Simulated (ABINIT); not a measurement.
Two runs on ZrSe2 (P-3m1).

Symmetry: P-3m1, No. 164, trigonal system. Conventional cell: a = 3.766 Å, b = 3.766 Å, c = 6.150 Å, α = 90.00°, β = 90.00°, γ = 120.00°. Nearest to Zr lie 6 Se at 2.69 Å. Nearest to Se lie 3 Zr at 2.69 Å. Farther neighbours and most contacts between anions are not listed.

```xyz
3
Lattice="3.7660 0.0000 0.0000 -1.8830 3.2615 0.0000 0.0000 0.0000 6.1500" Properties=species:S:1:pos:R:3 pbc="T T T"
Zr    0.0000    0.0000    0.0000
Se    1.8830    1.0872    4.5630
Se    0.0000    2.1743    1.5870
```

 The runs that relaxed it are not among those shown.

The first (ABINIT, G0W0 on PBE, norm-conserving files, 3×3×2 mesh, 219 bands, screening to 163.3 eV, Godby-Needs plasmon pole) moved the gap on the mesh from 0.47 eV to 1.73 eV.

Question: What gap does the second give (ABINIT, evGW0 on PBE, norm-conserving files, 3×3×2 mesh, 219 bands, screening to 163.3 eV, Godby-Needs plasmon pole, carried to self-consistency)?

1.90 eV, that is +0.17 eV from the first. Updating the levels in G widens the gap a little.

A denser mesh or path gives a starting gap of 0.19 eV: the GW mesh misses a band edge, so its gaps are not the fundamental one.

The 3×3×2 mesh is coarse for this cell, which bears on the long-range parts of exchange and screening.

Measured cost of this study's runs, whether or not they are used above (ABINIT, PBE, ZrSe2, 3 atoms, cutoff 39 Ha), all on 8 MPI ranks of Arm Neoverse V1, shared host:

| run | k-mesh | bands | screening cutoff | frequencies | runs | wall time |
| --- | --- | --- | --- | --- | --- | --- |
| SCF | 6×6×4 | – | – | – | 1 | 28 s |
| states at fixed density | 3×3×2 | 227 | – | – | 1 | 2.3 min |
| screening | 3×3×2 | 219 | 6 Ha | plasmon pole | 1 | 37 s |
| G0W0 self-energy | 3×3×2 | 219 | 6 Ha | plasmon pole | 1 | 18 s |
| evGW0 self-energy, one cycle | 3×3×2 | 219 | 6 Ha | plasmon pole | 4 | 1.8 min each |

Each time is that of one step. Some steps read the files of earlier runs, which need not all be listed here.

[Paths, hosts, dates, memory and timing lines, banners, echoed tables and standing remarks are left out of the program output.]

[Logs are printed without paths, hosts, clocks, repeated set-up lines and the standing remarks that a program may print on its own settings, such as how far it seeks lower states.]

[Runs of the session that timed out or met a known fault of the program may be left out.]

[Hosts, paths, dates, database ids (printed as entryN), source tags and the programs' standing remarks are cut or masked in the printed files.]

[G0W0 gaps are taken among the corrected bands and points alone; a level outside them can change the order at an edge.]

[Where the unnamed code stands beside ABINIT at settings called matched, ABINIT's density can come from a denser mesh and the files from another edition; pairs whose starting gaps differed by over 0.03 eV were left out, so agreement reads better than it is.]
